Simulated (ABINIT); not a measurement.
An input for ABINIT 10.8.3.22 (patched build) (InP (F-43m)):

```
acell 3*1.0 Angstrom
rprim 
  -0.000000000000 2.930500000000 2.930500000000
  2.930500000000 -0.000000000000 2.930500000000
  2.930500000000 2.930500000000 -0.000000000000
ntypat 2
znucl 49 15
natom 2
typat 1 2
xred 
  0.000000000000 0.000000000000 0.000000000000
  0.250000000000 0.250000000000 0.250000000000
pp_dirpath "pseudos"
pseudos "In.upf, P.upf"
ecut 31
ngkpt 4 4 4
nshiftk 1
shiftk 0 0 0
kptopt 1
chksymbreak 0
istwfk *1
occopt 1
irdwfk 1
optdriver 3
nband 62
ecuteps 5
inclvkb 2
awtr 1
symchi 1
gwcalctyp 1
nfreqre 0
nfreqim 2
gwrpacorr 1
indata_prefix "in"
outdata_prefix "out"
tmpdata_prefix "tmp"
```

The database entry behind the starting cell differs from later determinations by our own check (0.1 to 0.3 % short, probably kX units), so it need not match the best structure at ambient conditions.

```sh
abinit run.abi > log
```

Q: Estimate wall time and host memory on 1 MPI rank of Arm Neoverse N1, shared host.

It took 66 s; on shared hardware allow 33 s to 2.2 min. Peak host memory was 0.24 GiB.

[Paths, hosts, dates, memory and timing lines, banners, echoed tables and standing remarks are left out of the program output.]

[Logs are printed without paths, hosts, clocks, repeated set-up lines and the standing remarks that a program may print on its own settings, such as how far it seeks lower states.]

[Runs of the session that timed out or met a known fault of the program may be left out.]

[Hosts, paths, dates, database ids (printed as entryN), source tags and the programs' standing remarks are cut or masked in the printed files.]

[G0W0 gaps are taken among the corrected bands and points alone; a level outside them can change the order at an edge.]

[Where the unnamed code stands beside ABINIT at settings called matched, ABINIT's density can come from a denser mesh and the files from another edition; pairs whose starting gaps differed by over 0.03 eV were left out, so agreement reads better than it is.]
